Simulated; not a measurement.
## Collinear magnetic orders of SrFe2As2

Wanted: the moments of SrFe2As2 and the energy of each order that was tried.

Main program and level: unnamed code; PBEsol; plane-wave spin-polarised DFT, collinear, PAW, self-consistent single point; PAW set soft_1.

**What experiment says.**

For SrFe2As2, orthorhombic, distorted ThCr2Si2-type (from an earlier study), “Magnetic and lattice coupling in single-crystal SrFe2As2: A neutron scattering study” (2009, arxiv:0908.4253) quotes earlier work: moment (ordered moment per Fe from muon spin rotation) 0.8 μB [Literature value from a local probe, moment inferred indirectly; sample form and …].

Report form: the programs' logs are mostly left out.

In doubt: couplings from runs with rigid moments are approximate, which bears on exchange couplings and what follows from them.

### Step 1. Set-up

The structure is orthorhombic, space group Fmmm (No. 69). Conventional cell: a = 5.518 Å, b = 5.578 Å, c = 12.296 Å, α = 90.00°, β = 90.00°, γ = 90.00°. Nearest to Sr lie 8 As at 3.24 to 3.27 Å. Fe has 4 As at 2.39 Å nearest. Nearest to As lie 4 Fe at 2.39 Å and 4 Sr at 3.24 to 3.27 Å. Farther neighbours are not listed.

Structure file:

```cif
data_structure
_symmetry_space_group_name_H-M 'P 1'
_symmetry_Int_Tables_number 1
_cell_length_a 6.7513
_cell_length_b 6.7388
_cell_length_c 3.9230
_cell_angle_alpha 73.269
_cell_angle_beta 72.919
_cell_angle_gamma 33.812
_cell_volume 94.62
loop_
_atom_site_label
_atom_site_type_symbol
_atom_site_fract_x
_atom_site_fract_y
_atom_site_fract_z
_atom_site_occupancy
Sr1 Sr 0.00000 0.00000 0.00000 1
Fe2 Fe 0.75000 0.75000 0.75000 1
Fe3 Fe 0.25000 0.25000 0.25000 1
As4 As 0.36120 0.36120 0.63880 1
As5 As 0.63880 0.63880 0.36120 1
```

### Step 2. Order 1, typed as ferro ++

The first start has every moment pointing the same way.

The input, input.yaml:

```yaml
crystal:
  lattice:
    - [0.0, 2.78915, 6.14825]
    - [2.75875, 0.0, 6.14825]
    - [2.75875, 2.78915, 0.0]
  atoms:
    - { symbol: Sr, position: [0.0, 0.0, 0.0] }
    - { symbol: Fe, position: [0.75, 0.75, 0.75], spin: 2.8 }
    - { symbol: Fe, position: [0.25, 0.25, 0.25], spin: 2.8 }
    - { symbol: As, position: [0.3612, 0.3612, 0.6388] }
    - { symbol: As, position: [0.6388, 0.6388, 0.3612] }
magnetization:
  spin_polarized: true
kpoints:
  mp_grid: { grid: [10, 10, 10] }
hamiltonian:
  xc: pbesol
  pseudopotentials: { kind: paw, paw: { folder: soft_1 }, xc_functional: pbe }
scf:
  occupations: { method: fermi_dirac, width: 0.1 }
  lower_state_search: "off"
checkpoint:
  write: ground.run
  compress: false
  write_wavefunctions: false
  write_every: 100000
```

Launch:

```bash
dft run input.yaml --threads 4 --pin off --max-ram 8192MiB --backend cpu --events-out ev --progress --plain --runs-dir out
```

Elapsed: 1.7 min, on 4 threads of Arm Neoverse V1, shared host; peak memory 1.1 GiB; 6.7 min of CPU time.

Site moment by atom:

```tsv
atom	site moment (μB)
Sr1	0.004
Fe2	0.656
Fe3	0.656
As4	-0.032
As5	-0.032
```

The run ends ferromagnetic, with moments up to 0.656 μB.

### Step 3. Order 2, typed as antiferro +−

Opposed moments come next; the k mesh has the same density, so that energies compare.

input.yaml, as its differences from that of step 2:

```diff
@@ -8,3 +8,3 @@
     - { symbol: Fe, position: [0.75, 0.75, 0.75], spin: 2.8 }
-    - { symbol: Fe, position: [0.25, 0.25, 0.25], spin: 2.8 }
+    - { symbol: Fe, position: [0.25, 0.25, 0.25], spin: -2.8 }
     - { symbol: As, position: [0.3612, 0.3612, 0.6388] }
```

Run time: 90 s. Hardware: 4 threads; peak memory 1.2 GiB.

Site moment by atom:

```tsv
atom	site moment (μB)
Sr1	0.00
Fe2	1.69
Fe3	-1.69
As4	0.00
As5	0.00
```

The run ends antiferromagnetic, with moments up to 1.69 μB, 19.7 meV an atom below the first run in free energy.

### Step 4. Run 3 (antiferro q=(0,1/2,1/2) +−+−)

Wavevectors q are in fractions of the reciprocal vectors of the first cell as typed.

This order needs a doubled cell of 10 atoms.

input.yaml, the sections that differ from step 3:

```yaml
crystal:
  lattice:
    - [0.0, 2.78915, 6.14825]
    - [5.5175, 0.0, 12.2965]
    - [5.5175, 2.78915, 6.14825]
  atoms:
    - { symbol: Sr, position: [0.0, 0.0, 0.0] }
    - { symbol: Sr, position: [0.0, 0.5, 0.0] }
    - { symbol: Fe, position: [0.75, 0.0, 0.75], spin: 2.8 }
    - { symbol: Fe, position: [0.75, 0.5, 0.75], spin: -2.8 }
    - { symbol: Fe, position: [0.25, 0.0, 0.25], spin: 2.8 }
    - { symbol: Fe, position: [0.25, 0.5, 0.25], spin: -2.8 }
    - { symbol: As, position: [0.3612, 0.8612, 0.6388] }
    - { symbol: As, position: [0.3612, 0.3612, 0.6388] }
    - { symbol: As, position: [0.6388, 0.1388, 0.3612] }
    - { symbol: As, position: [0.6388, 0.6388, 0.3612] }
kpoints:
  mp_grid: { grid: [10, 5, 10] }
# magnetization, hamiltonian, scf, checkpoint: as in step 3
```

Run time: 48 s. Hardware: 4 threads; peak memory 2 GiB; 3.1 min of CPU time.

Site moment by atom:

```tsv
atom	site moment (μB)
Sr1	0.00
Sr2	0.00
Fe3	1.91
Fe4	-1.91
Fe5	1.91
Fe6	-1.91
As7	0.00
As8	0.00
As9	0.00
As10	0.00
```

The run ends antiferromagnetic, with moments up to 1.91 μB, 45.3 meV an atom below the first run in free energy.

### Step 5. Order 4, typed as antiferro q=(1/2,0,1/2) +−−+

The density is converged from the given moments; the state reached depends on that start.

This order needs a doubled cell of 10 atoms.

This run holds the same structure in another cell (a 6.751 → 13.503 Å, b 13.478 → 6.739 Å, c 8.719 → 8.748 Å, α 25.5 → 39.6°, β 39.3 → 25.4°).

input.yaml, the sections that differ from step 4:

```yaml
crystal:
  lattice:
    - [0.0, 5.5783, 12.2965]
    - [2.75875, 0.0, 6.14825]
    - [2.75875, 5.5783, 6.14825]
  atoms:
    - { symbol: Sr, position: [0.0, 0.0, 0.0] }
    - { symbol: Sr, position: [0.5, 0.0, 0.0] }
    - { symbol: Fe, position: [0.0, 0.75, 0.75], spin: 2.8 }
    - { symbol: Fe, position: [0.5, 0.75, 0.75], spin: -2.8 }
    - { symbol: Fe, position: [0.0, 0.25, 0.25], spin: -2.8 }
    - { symbol: Fe, position: [0.5, 0.25, 0.25], spin: 2.8 }
    - { symbol: As, position: [0.8612, 0.3612, 0.6388] }
    - { symbol: As, position: [0.3612, 0.3612, 0.6388] }
    - { symbol: As, position: [0.1388, 0.6388, 0.3612] }
    - { symbol: As, position: [0.6388, 0.6388, 0.3612] }
kpoints:
  mp_grid: { grid: [5, 10, 10] }
# magnetization, hamiltonian, scf, checkpoint: as in step 4
```

Run time: 46 s. Hardware: 4 threads; peak memory 2 GiB.

The run ends antiferromagnetic, with moments up to 1.87 μB, 41.1 meV an atom below the first run in free energy.

### Step 6. Run 5 (antiferro q=(1/2,1/2,0) +−+−)

A self-consistent run from these starting moments shows which magnetic state they lead to.

This order needs a doubled cell of 10 atoms.

This run holds the same structure in another cell (b 6.739 → 12.907 Å, c 8.748 → 3.923 Å, α 39.6 → 72.3°, β 25.4 → 72.9°, γ 33.8 → 16.9°).

input.yaml, the sections that differ from step 5:

```yaml
crystal:
  lattice:
    - [0.0, 5.5783, 12.2965]
    - [2.75875, 2.78915, 12.2965]
    - [2.75875, 2.78915, 0.0]
  atoms:
    - { symbol: Sr, position: [0.0, 0.0, 0.0] }
    - { symbol: Sr, position: [0.5, 0.0, 0.0] }
    - { symbol: Fe, position: [0.0, 0.75, 0.75], spin: 2.8 }
    - { symbol: Fe, position: [0.5, 0.75, 0.75], spin: -2.8 }
    - { symbol: Fe, position: [0.0, 0.25, 0.25], spin: 2.8 }
    - { symbol: Fe, position: [0.5, 0.25, 0.25], spin: -2.8 }
    - { symbol: As, position: [0.0, 0.3612, 0.6388] }
    - { symbol: As, position: [0.5, 0.3612, 0.6388] }
    - { symbol: As, position: [0.0, 0.6388, 0.3612] }
    - { symbol: As, position: [0.5, 0.6388, 0.3612] }
# magnetization, kpoints, hamiltonian, scf, checkpoint: as in step 5
```

Run time: 47 s. Hardware: 4 threads; peak memory 2.1 GiB.

The run ends antiferromagnetic, with moments up to 1.63 μB, 14.7 meV an atom below the first run in free energy.

### Step 7. Energies of the orders

Lowest of the starts tried; no proof of the ground state. Ranking, by row:

```tsv
typed order	final state	order kept	energy over the lowest (meV an atom)	energy (meV a magnetic atom)	largest moment (μB)	net moment (μB a cell)	atoms
antiferro q=(0,1/2,1/2) +-+-	antiferromagnetic	yes	0	0	1.905	0	10
antiferro q=(1/2,0,1/2) +--+	antiferromagnetic	yes	4.255	10.64	1.867	0	10
antiferro +-	antiferromagnetic	yes	25.65	64.13	1.689	0	5
antiferro q=(1/2,1/2,0) +-+-	antiferromagnetic	yes	30.61	76.52	1.634	0	10
ferro ++	ferromagnetic	yes	45.31	113.3	0.656	1.274	5
```

### Step 8. Check by the couplings

Couplings from a run on the lowest state (rigid moments), the nearest shells, then any above a tenth of the largest J:

```tsv
pair	distance (Å)	mean J (meV)	range within the shell (meV)
Fe–Fe	2.76	0.577	0
Fe–Fe	2.79	-21.6	0
Fe–Fe	3.92	-10.2	0
Fe–Fe	5.52	-0.993	0
Fe–Fe	5.58	-2.93	0
Fe–Fe	6.15	-1.69	0
Fe–Fe	6.18	0.259	0
Fe–Fe	6.22	1.78	0
```

With E = −Σ J e·e over ordered pairs, summed pair by pair out to 10.31 Å, the orders cost (meV a magnetic atom):

```tsv
typed order	self-consistent	from the couplings
antiferro q=(0,1/2,1/2) +-+-	0.0	0.0
antiferro q=(1/2,0,1/2) +--+	10.6	8.7
antiferro +-	64.1	95.9
antiferro q=(1/2,1/2,0) +-+-	76.5	102.2
ferro ++	113.3	171.0
```

### Step 9. Outcome

| Property | Result |
| --- | --- |
| lowest state found | antiferromagnetic (typed antiferro q=(0,1/2,1/2) +−+−) |
| largest site moment in that state | 1.91 μB |
| net moment a cell in that state | 0 μB |
| next state | antiferromagnetic, 10.6 meV a magnetic atom higher |

What this shows: Of the runs that finished, the antiferromagnetic state from the start «antiferro q=(0,1/2,1/2) +−+−» lies lowest, with moments up to 1.91 μB, 11 meV a magnetic atom below the next, another antiferromagnetic state. The couplings rank the orders as the self-consistent runs do; the largest miss is 57.7 meV, on an order at 113 meV. These are free energies at a smearing of 0.1 eV; extrapolated to zero width the step to the next state is 13.5 meV a magnetic atom.

What this leaves open: Only free energies at a smearing of 0.1 eV are compared; with states at the Fermi level the differences shift at zero width. Only 5 distinct collinear end states were compared; further patterns, canted and longer-period orders are not in the ranking. Computed site moments are spin alone, inside a sphere; measured ones hold the orbital part as well. The cell is a database entry; whether it is the phase that this substance takes at low temperature was not checked, so the results belong to this structure alone. The program's own search for lower states was off in the run that this rests on.

Computed beside measured:

```
        quantity  measured           PBEsol
moment (Fe) (μB)       0.8  1.91 (+138.1 %)
```

Measured values from arxiv:0908.4253 (2009).

**Verdict.** The moment is off by +138.1 %. No cell relaxation is part of this session.

[Logs and program files are shortened in this print: banners, set-up blocks, solver, clock and traceback lines can be left out without a mark of their own.]

[Logs are printed without paths, hosts, clocks, repeated set-up lines and the standing remarks that a program may print on its own settings, such as how far it seeks lower states.]

[Hosts, paths, dates, database ids (printed as entryN), source tags and the programs' standing remarks are cut or masked in the printed files.]

[Where a cell is said to come from a database of computed structures, the database is the Materials Project.]
